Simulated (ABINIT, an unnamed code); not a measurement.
# Mo (Im-3m): electron-phonon coupling, part 5 of 6

Aim: phonons of metallic Mo (Im-3m) and how strongly they couple to the electrons.

ABINIT 10.8.3; DFT PBE, scalar-relativistic, plane waves, PseudoDojo norm-conserving pseudopotentials.

So far, electron-phonon coupling constant: step 10 (coupling on the Fermi surface) 0.409. Also logarithmic mean frequency weighted by the coupling (K): step 10 272. The relaxed cell has a = 3.161 Å (conventional setting).

## Step 11: Electron-phonon sums

The same sum with Gaussians of 0.14 eV shows how far λ hangs on the way of summing.

eph.abi reads:

```
# electron-phonon driver
optdriver 7
eph_task 1
getwfk_filepath "nscfo_WFK"
getddb_filepath "all_DDB"
getdvdb_filepath "all_DVDB"
ddb_ngqpt 4 4 4
eph_intmeth 1
eph_fsmear 0.005
eph_fsewin 0.15
symdynmat 0
dipdip 0
dipquad 0
quadquad 0
ph_ngqpt 12 12 12
ph_nqshift 1
ph_qshift 0.0 0.0 0.0
ph_intmeth 1
ph_smear 3.0 meV
ph_ndivsm 8
ph_nqpath 6
ph_qpath 
    0.0 0.0 0.0
    0.5 -0.5 0.5
    0.0 0.0 0.5
    0.0 0.0 0.0
    0.25 0.25 0.25
    0.5 -0.5 0.5
prtphdos 0

# basis, mesh and filling
ecut 36.0
ngkpt 24 24 24
nshiftk 1
shiftk 0.0 0.0 0.0
istwfk *1
occopt 7
tsmear 0.01
nband 13
nstep 100
diemac 1000000.0
prtebands 0
prtgsr 0

# cell and atoms
acell 3*1.0 Angstrom
rprim 
    -1.580678951 1.580678951 1.580678951
    1.580678951 -1.580678951 1.580678951
    1.580678951 1.580678951 -1.580678951
ntypat 1
znucl 42
natom 1
typat 1
xred 
    0.0 0.0 0.0
pp_dirpath "./pseudo"
pseudos "Mo.upf"
```

Started as:

```console
$ OMP_NUM_THREADS=1 mpirun -n 4 abinit eph.abi > eph.log
```

eph.abo, the main output file:

```text
[banners, grids, parts of the stress and lines that vanish by symmetry left out]
- input  file    -> eph.abi
- output file    -> eph.abo
- root for input  files -> ephi
- root for output files -> epho

 Symmetries : space group Im -3 m (#229); Bravais cI (body-center cubic)
================================================================================
 Values of the parameters that define the memory need of the present run
     intxc =       0    ionmov =       0      iscf =       7    lmnmax =       6
     lnmax =       6     mgfft =      30  mpssoang =       3    mqgrid =    3001
     natom =       1  nloc_mem =       1    nspden =       1   nspinor =       1
    nsppol =       1      nsym =      48    n1xccc =    2501    ntypat =       1
    occopt =       7   xclevel =       2
-    mband =          13        mffmem =           1         mkmem =         104
       mpw =        1144          nfft =       27000          nkpt =         413
================================================================================
================================================================================

--------------------------------------------------------------------------------
------------- Echo of variables that govern the present computation ------------
--------------------------------------------------------------------------------
-
- outvars: echo of selected default values
-   iomode0 =  0 , fftalg0 =312 , wfoptalg0 =  0
-
- outvars: echo of global parameters not present in the input file
-  max_nthreads =    1
-
 -outvars: echo values of preprocessed input variables --------
            acell      1.8897261259E+00  1.8897261259E+00  1.8897261259E+00 Bohr
              amu      9.59400000E+01
        ddb_ngqpt        4    4    4
           dipdip           0
          dipquad           0
             ecut      3.60000000E+01 Hartree
       eph_fsewin      1.50000000E-01 Hartree
       eph_fsmear      5.00000000E-03 Hartree
      eph_intmeth           1
-          fftalg         312
           istwfk        1    0    0    0    0    0    0    0    0    0
                         0    0    1    0    0    0    0    0    0    0
                         0    0    0    0    0    0    0    0    0    0
                         0    0    0    0    0    0    0    0    0    0
                         0    0    0    0    0    0    0    0    0    0
                       outvar_i_n : Printing only first  50 k-points.
              ixc     -101130
              kpt      0.00000000E+00  0.00000000E+00  0.00000000E+00
                       4.16666667E-02  0.00000000E+00  0.00000000E+00
                       8.33333333E-02  0.00000000E+00  0.00000000E+00
                       1.25000000E-01  0.00000000E+00  0.00000000E+00
                       [...]
                       outvar_i_n : Printing only first  50 k-points.
         kptrlatt       24    0    0      0   24    0      0    0   24
          kptrlen      1.24169350E+02
P           mkmem         104
            natom           1
            nband          13
            ngfft          30      30      30
             nkpt         413
            nstep         100
             nsym          48
           ntypat           1
              occ      2.000000  2.000000  2.000000  2.000000  2.000000  2.000000
                       2.000000  0.000000  0.000000  0.000000  0.000000  0.000000
                       0.000000
                       2.000000  2.000000  2.000000  2.000000  2.000000  2.000000
                       [...]
                       prtocc : prtvol=0, do not print more k-points.
           occopt           7
        optdriver           7
       ph_intmeth        1
        ph_ndivsm           8
         ph_ngqpt       12   12   12
        ph_nqpath           6
         ph_smear      1.10247967E-04 Hartree
        prtebands           0
           prtgsr           0
         prtphdos           0
         quadquad           0
            rprim     -1.5806789510E+00  1.5806789510E+00  1.5806789510E+00
                       1.5806789510E+00 -1.5806789510E+00  1.5806789510E+00
                       1.5806789510E+00  1.5806789510E+00 -1.5806789510E+00
          spgroup         229
        symdynmat        0
           symrel      1  0  0   0  1  0   0  0  1      -1  0  0   0 -1  0   0  0 -1
                      -1 -1 -1   0  0  1   0  1  0       1  1  1   0  0 -1   0 -1  0
                       0  1  0   1  0  0  -1 -1 -1       0 -1  0  -1  0  0   1  1  1
                       0  0  1  -1 -1 -1   1  0  0       0  0 -1   1  1  1  -1  0  0
                       [...]
            typat      1
              wtk        0.00007    0.00087    0.00087    0.00087    0.00087    0.00087
                         0.00087    0.00087    0.00087    0.00087    0.00087    0.00087
                         0.00043    0.00174    0.00347    0.00347    0.00347    0.00347
                         0.00347    0.00347    0.00347    0.00347    0.00347    0.00347
                       [...]
                       outvars : Printing only first  50 k-points.
            znucl       42.00000

================================================================================

 chkinp: Checking input parameters for consistency.

================================================================================
== DATASET  1 ==================================================================
-   mpi_nproc: 4, omp_nthreads: 1 (-1 if OMP is not activated)

--- !DatasetInfo
iteration_state: {dtset: 1, }
dimensions: {natom: 1, nkpt: 413, mband: 13, nsppol: 1, nspinor: 1, nspden: 1, mpw: 1144, }
cutoff_energies: {ecut:  36.0, pawecutdg:  -1.0, }
electrons: {nelect:   1.40000000E+01, charge:   0.00000000E+00, occopt:   7.00000000E+00, tsmear:   1.00000000E-02, }
meta: {optdriver: 7, eph_task: 1, }
...

 mkfilename: getwfk from: nscfo_WFK

 mkfilename: getddb from: all_DDB

 mkfilename: getdvdb from: all_DVDB

- Reading GS states from WFK file: nscfo_WFK
- Reading DDB from file: all_DDB
- Reading DVDB from file: all_DVDB

  ==== Info on the Cryst% object ====
 Real(R)+Recip(G) space primitive vectors, cartesian coordinates (Bohr,Bohr^-1):
 R(1)= -2.9870503  2.9870503  2.9870503  G(1)=  0.0000000  0.1673892  0.1673892
 R(2)=  2.9870503 -2.9870503  2.9870503  G(2)=  0.1673892  0.0000000  0.1673892
 R(3)=  2.9870503  2.9870503 -2.9870503  G(3)=  0.1673892  0.1673892  0.0000000
 Unit cell volume ucvol=  1.0660746E+02 bohr^3
 Angles (23,13,12)=  1.09471221E+02  1.09471221E+02  1.09471221E+02 degrees
 Time-reversal symmetry is present
 Reduced atomic positions [iatom, xred, symbol]:
    1)    0.0000000  0.0000000  0.0000000  Mo

 DDB file with 8 blocks has been read.
- Cannot find dielectric tensor and Born effective charges in DDB file: all_DDB
 Values initialized with zeros.
- Cannot find quadrupole tensor in DDB file: all_DDB
 Values initialized with zeros.
       Homogeneous q point set in the B.Z.
 Grid q points  :       64
  1)   0.00000000E+00  0.00000000E+00  0.00000000E+00
  2)   2.50000000E-01  0.00000000E+00  0.00000000E+00
  3)   5.00000000E-01  0.00000000E+00  0.00000000E+00
  4)  -2.50000000E-01  0.00000000E+00  0.00000000E+00
  5)   0.00000000E+00  2.50000000E-01  0.00000000E+00
  6)   2.50000000E-01  2.50000000E-01  0.00000000E+00
  7)   5.00000000E-01  2.50000000E-01  0.00000000E+00
  8)  -2.50000000E-01  2.50000000E-01  0.00000000E+00
  9)   0.00000000E+00  5.00000000E-01  0.00000000E+00
 10)   2.50000000E-01  5.00000000E-01  0.00000000E+00
 11)   5.00000000E-01  5.00000000E-01  0.00000000E+00
 12)  -2.50000000E-01  5.00000000E-01  0.00000000E+00
 13)   0.00000000E+00 -2.50000000E-01  0.00000000E+00
 14)   2.50000000E-01 -2.50000000E-01  0.00000000E+00
[...]
58)   2.50000000E-01  5.00000000E-01 -2.50000000E-01
 59)   5.00000000E-01  5.00000000E-01 -2.50000000E-01
 60)  -2.50000000E-01  5.00000000E-01 -2.50000000E-01
 61)   0.00000000E+00 -2.50000000E-01 -2.50000000E-01
 62)   2.50000000E-01 -2.50000000E-01 -2.50000000E-01
 63)   5.00000000E-01 -2.50000000E-01 -2.50000000E-01
 64)  -2.50000000E-01 -2.50000000E-01 -2.50000000E-01

 The interatomic forces have been obtained

--- Pseudopotential description ------------------------------------------------
- pspini: atom type   1  psp file is ./pseudo/Mo.upf

   2.23397132E+02                                ecore*ucvol(ha*bohr**3)
--------------------------------------------------------------------------------

 Linear tetrahedron method.
 Mesh step:  10.0 (meV) with npts: 9031
 From emin: -48.7 to emax:  41.6 (eV)
 Number of k-points in the IBZ: 413
 Fermi level:   1.70588444E+01 (eV)
 Total electron DOS at Fermi level in states/eV:   5.97352347E-01
 Total number of electrons at eF:   14.0

- Writing electron DOS to file: epho_EDOS

 ==== Fermi surface info ====
 FS integration done with gaussian method and broadening:  0.1 (meV)
 Total number of k-points in the full mesh: 13824
 For spin: 1
    Number of BZ k-points close to the Fermi surface: 13824 [100.0 %]
    Maximum number of bands crossing the Fermi level: 6
    min band: 5
    Max band: 10

 q-point =    0.000000E+00    0.000000E+00    0.000000E+00
 Mode number    Frequency (Ha)  Linewidth (Ha)  Lambda(q,n)
    1        0.000000E+00    0.000000E+00    0.000000E+00
    2        0.000000E+00    0.000000E+00    0.000000E+00
    3        0.000000E+00    0.000000E+00    0.000000E+00

 q-point =    2.500000E-01    0.000000E+00    0.000000E+00
 Mode number    Frequency (Ha)  Linewidth (Ha)  Lambda(q,n)
    1        5.193727E-04    1.396115E-06    1.013519E-01
    2        6.053822E-04    1.399482E-06    7.477851E-02
    3        8.899614E-04    5.952462E-06    1.471713E-01

 q-point =    5.000000E-01    0.000000E+00    0.000000E+00
 Mode number    Frequency (Ha)  Linewidth (Ha)  Lambda(q,n)
    1        6.811729E-04    1.548256E-05    6.534268E-01
    2        9.032988E-04    2.577661E-06    6.186312E-02
    3        1.199502E-03    1.010206E-05    1.374917E-01

 q-point =    2.500000E-01    2.500000E-01    0.000000E+00
 Mode number    Frequency (Ha)  Linewidth (Ha)  Lambda(q,n)
    1        8.455765E-04    3.578634E-06    9.801225E-02
    2        9.056113E-04    3.421084E-06    8.168626E-02
    3        1.070788E-03    4.126084E-06    7.046935E-02

 q-point =    2.500000E-01    2.500000E-01    2.500000E-01
 Mode number    Frequency (Ha)  Linewidth (Ha)  Lambda(q,n)
    1        9.614355E-04    1.220094E-05    2.584770E-01
    2        9.614355E-04    1.220094E-05    2.584770E-01
[...]
q-point =   -2.500000E-01    2.500000E-01    2.500000E-01
 Mode number    Frequency (Ha)  Linewidth (Ha)  Lambda(q,n)
[...]
3        1.097776E-03    1.374834E-05    2.234046E-01

 q-point =    5.000000E-01    5.000000E-01    2.500000E-01
 Mode number    Frequency (Ha)  Linewidth (Ha)  Lambda(q,n)
    1        7.965452E-04    1.198211E-05    3.698123E-01
    2        1.008174E-03    9.695011E-06    1.867867E-01
    3        1.068160E-03    1.029268E-05    1.766543E-01

 q-point =    5.000000E-01    5.000000E-01    5.000000E-01
 Mode number    Frequency (Ha)  Linewidth (Ha)  Lambda(q,n)
    1        8.640517E-04    2.876725E-05    7.545495E-01
    2        8.640517E-04    2.876725E-05    7.545495E-01
    3        8.640517E-04    2.876723E-05    7.545489E-01

 lambda=   0.4863

== END DATASET(S) ==============================================================
================================================================================

 -outvars: echo values of variables after computation
            acell      1.8897261259E+00  1.8897261259E+00  1.8897261259E+00 Bohr
           etotal      0.0000000000E+00
            fcart      0.0000000000E+00  0.0000000000E+00  0.0000000000E+00
           strten      0.0000000000E+00  0.0000000000E+00  0.0000000000E+00
================================================================================
```

Hardware: 4 MPI ranks of Intel Xeon Platinum 8488C (Sapphire Rapids), shared host.

This step gave:

```
electron-phonon coupling constant                   : 0.4863
logarithmic mean frequency weighted by the coupling : 266.3 K
```

Couplings of single modes at the solved wavevectors; frequencies and widths converted from Hartree. Mode couplings:

| q (fractions) | mode | frequency (cm⁻¹) | lambda | linewidth (GHz) |
| --- | --- | --- | --- | --- |
| 0.25 0 0 | 1 | 114 | 0.1014 | 9.19 |
| 0.25 0 0 | 2 | 132.9 | 0.0748 | 9.21 |
| 0.25 0 0 | 3 | 195.3 | 0.1472 | 39.17 |
| 0.5 0 0 | 1 | 149.5 | 0.6534 | 101.9 |
| 0.5 0 0 | 2 | 198.3 | 0.0619 | 16.96 |
| 0.5 0 0 | 3 | 263.3 | 0.1375 | 66.47 |
| 0.25 0.25 0 | 1 | 185.6 | 0.098 | 23.55 |
| 0.25 0.25 0 | 2 | 198.8 | 0.0817 | 22.51 |
| 0.25 0.25 0 | 3 | 235 | 0.0705 | 27.15 |
| 0.25 0.25 0.25 | 1 | 211 | 0.2585 | 80.28 |
| 0.25 0.25 0.25 | 2 | 211 | 0.2585 | 80.28 |
| 0.25 0.25 0.25 | 3 | 211 | 0.2585 | 80.28 |
| -0.25 0.25 0.25 | 1 | 146.9 | 0.1806 | 27.18 |
| -0.25 0.25 0.25 | 2 | 146.9 | 0.1806 | 27.18 |
| -0.25 0.25 0.25 | 3 | 240.9 | 0.2234 | 90.46 |
| 0.5 0.5 0.25 | 1 | 174.8 | 0.3698 | 78.84 |
| 0.5 0.5 0.25 | 2 | 221.3 | 0.1868 | 63.79 |
| 0.5 0.5 0.25 | 3 | 234.4 | 0.1767 | 67.72 |
| 0.5 0.5 0.5 | 1 | 189.6 | 0.7545 | 189.3 |
| 0.5 0.5 0.5 | 2 | 189.6 | 0.7545 | 189.3 |
| 0.5 0.5 0.5 | 3 | 189.6 | 0.7545 | 189.3 |

ω_log is not in the output file: it is worked out here from the mode couplings with the weights of the stars. The run also writes an interpolated α²F; it is smeared by 3 meV, which distorts soft spectra, and is not used here.

λ sums to 0.49 on the q mesh, where the acoustic modes at Γ count as zero, against 0.41 by tetrahedra; the strongest single coupling, 0.75, is that of mode 1 at q = (0.5 0.5 0.5).

## Step 12: Coupling on the Fermi surface

The same sum with Gaussians of 0.27 eV shows how far λ hangs on the way of summing.

Edit eph.abi of step 11 so:

```diff
@@ -8,3 +8,3 @@
 eph_intmeth 1
-eph_fsmear 0.005
+eph_fsmear 0.01
 eph_fsewin 0.15
```

eph.abo, the main output file:

```text
[banners, grids, parts of the stress and lines that vanish by symmetry left out]
- input  file    -> eph.abi
- output file    -> eph.abo
- root for input  files -> ephi
[...]
Symmetries : space group Im -3 m (#229); Bravais cI (body-center cubic)
[...]
mpw =        1144          nfft =       27000          nkpt =         413
[...]
== DATASET  1 ==================================================================
[...]
cutoff_energies: {ecut:  36.0, pawecutdg:  -1.0, }
[...]
Total number of k-points in the full mesh: 13824
[...]
lambda=   0.5580
[...]
fcart      0.0000000000E+00  0.0000000000E+00  0.0000000000E+00
           strten      0.0000000000E+00  0.0000000000E+00  0.0000000000E+00
================================================================================

[key lines of the parts left out:]
Fermi level:   1.70588444E+01 (eV)
```

Read from the output:

```
electron-phonon coupling constant                   : 0.558
logarithmic mean frequency weighted by the coupling : 263.6 K
```

Couplings of single modes at the solved wavevectors; frequencies and widths converted from Hartree. Mode couplings:

| q (fractions) | mode | frequency (cm⁻¹) | lambda | linewidth (GHz) |
| --- | --- | --- | --- | --- |
| 0.25 0 0 | 1 | 114 | 0.0945 | 8.56 |
| 0.25 0 0 | 2 | 132.9 | 0.1016 | 12.51 |
| 0.25 0 0 | 3 | 195.3 | 0.1184 | 31.5 |
| 0.5 0 0 | 1 | 149.5 | 0.7427 | 115.8 |
| 0.5 0 0 | 2 | 198.3 | 0.0605 | 16.59 |
| 0.5 0 0 | 3 | 263.3 | 0.1053 | 50.9 |
| 0.25 0.25 0 | 1 | 185.6 | 0.1337 | 32.13 |
| 0.25 0.25 0 | 2 | 198.8 | 0.0962 | 26.51 |
| 0.25 0.25 0 | 3 | 235 | 0.0864 | 33.29 |
| 0.25 0.25 0.25 | 1 | 211 | 0.203 | 63.04 |
| 0.25 0.25 0.25 | 2 | 211 | 0.203 | 63.04 |
| 0.25 0.25 0.25 | 3 | 211 | 0.203 | 63.04 |
| -0.25 0.25 0.25 | 1 | 146.9 | 0.2574 | 38.75 |
| -0.25 0.25 0.25 | 2 | 146.9 | 0.2574 | 38.75 |
| -0.25 0.25 0.25 | 3 | 240.9 | 0.1788 | 72.39 |
| 0.5 0.5 0.25 | 1 | 174.8 | 0.468 | 99.77 |
| 0.5 0.5 0.25 | 2 | 221.3 | 0.2475 | 84.54 |
| 0.5 0.5 0.25 | 3 | 234.4 | 0.1945 | 74.56 |
| 0.5 0.5 0.5 | 1 | 189.6 | 0.8661 | 217.3 |
| 0.5 0.5 0.5 | 2 | 189.6 | 0.8661 | 217.3 |
| 0.5 0.5 0.5 | 3 | 189.6 | 0.8661 | 217.3 |

ω_log is not in the output file: it is worked out here from the mode couplings with the weights of the stars. The run also writes an interpolated α²F; it is smeared by 3 meV, which distorts soft spectra, and is not used here.

λ sums to 0.56 on the q mesh, where the acoustic modes at Γ count as zero, against 0.41 by tetrahedra; the strongest single coupling, 0.87, is that of mode 1 at q = (0.5 0.5 0.5).

## Step 13: The ways of summing compared

On a dense enough mesh, tetrahedra and narrow Gaussians give the same coupling.

λ by way of summing:

| Fermi-surface sums | lambda (q mesh) | ω_log (K) |
| --- | --- | --- |
| tetrahedra | 0.4086 | 272.4 |
| Gaussian 0.005 Ha | 0.4863 | 266.3 |
| Gaussian 0.01 Ha | 0.558 | 263.6 |

An estimate of Tc was made after this but is left out: it hangs exponentially on λ, which these sums or this cell don't settle.

On the q mesh λ spans 0.41 to 0.56, so the value hangs on the way of summing and is not settled.

(Continued in part 6 of 6.)

[Host names and launcher messages were left out of these logs when they were recorded.]

[Logs are printed without paths, hosts, clocks, repeated set-up lines and the standing remarks that a program may print on its own settings, such as how far it seeks lower states.]

[Hosts, paths, dates, database ids (printed as entryN), source tags and the programs' standing remarks are cut or masked in the printed files.]
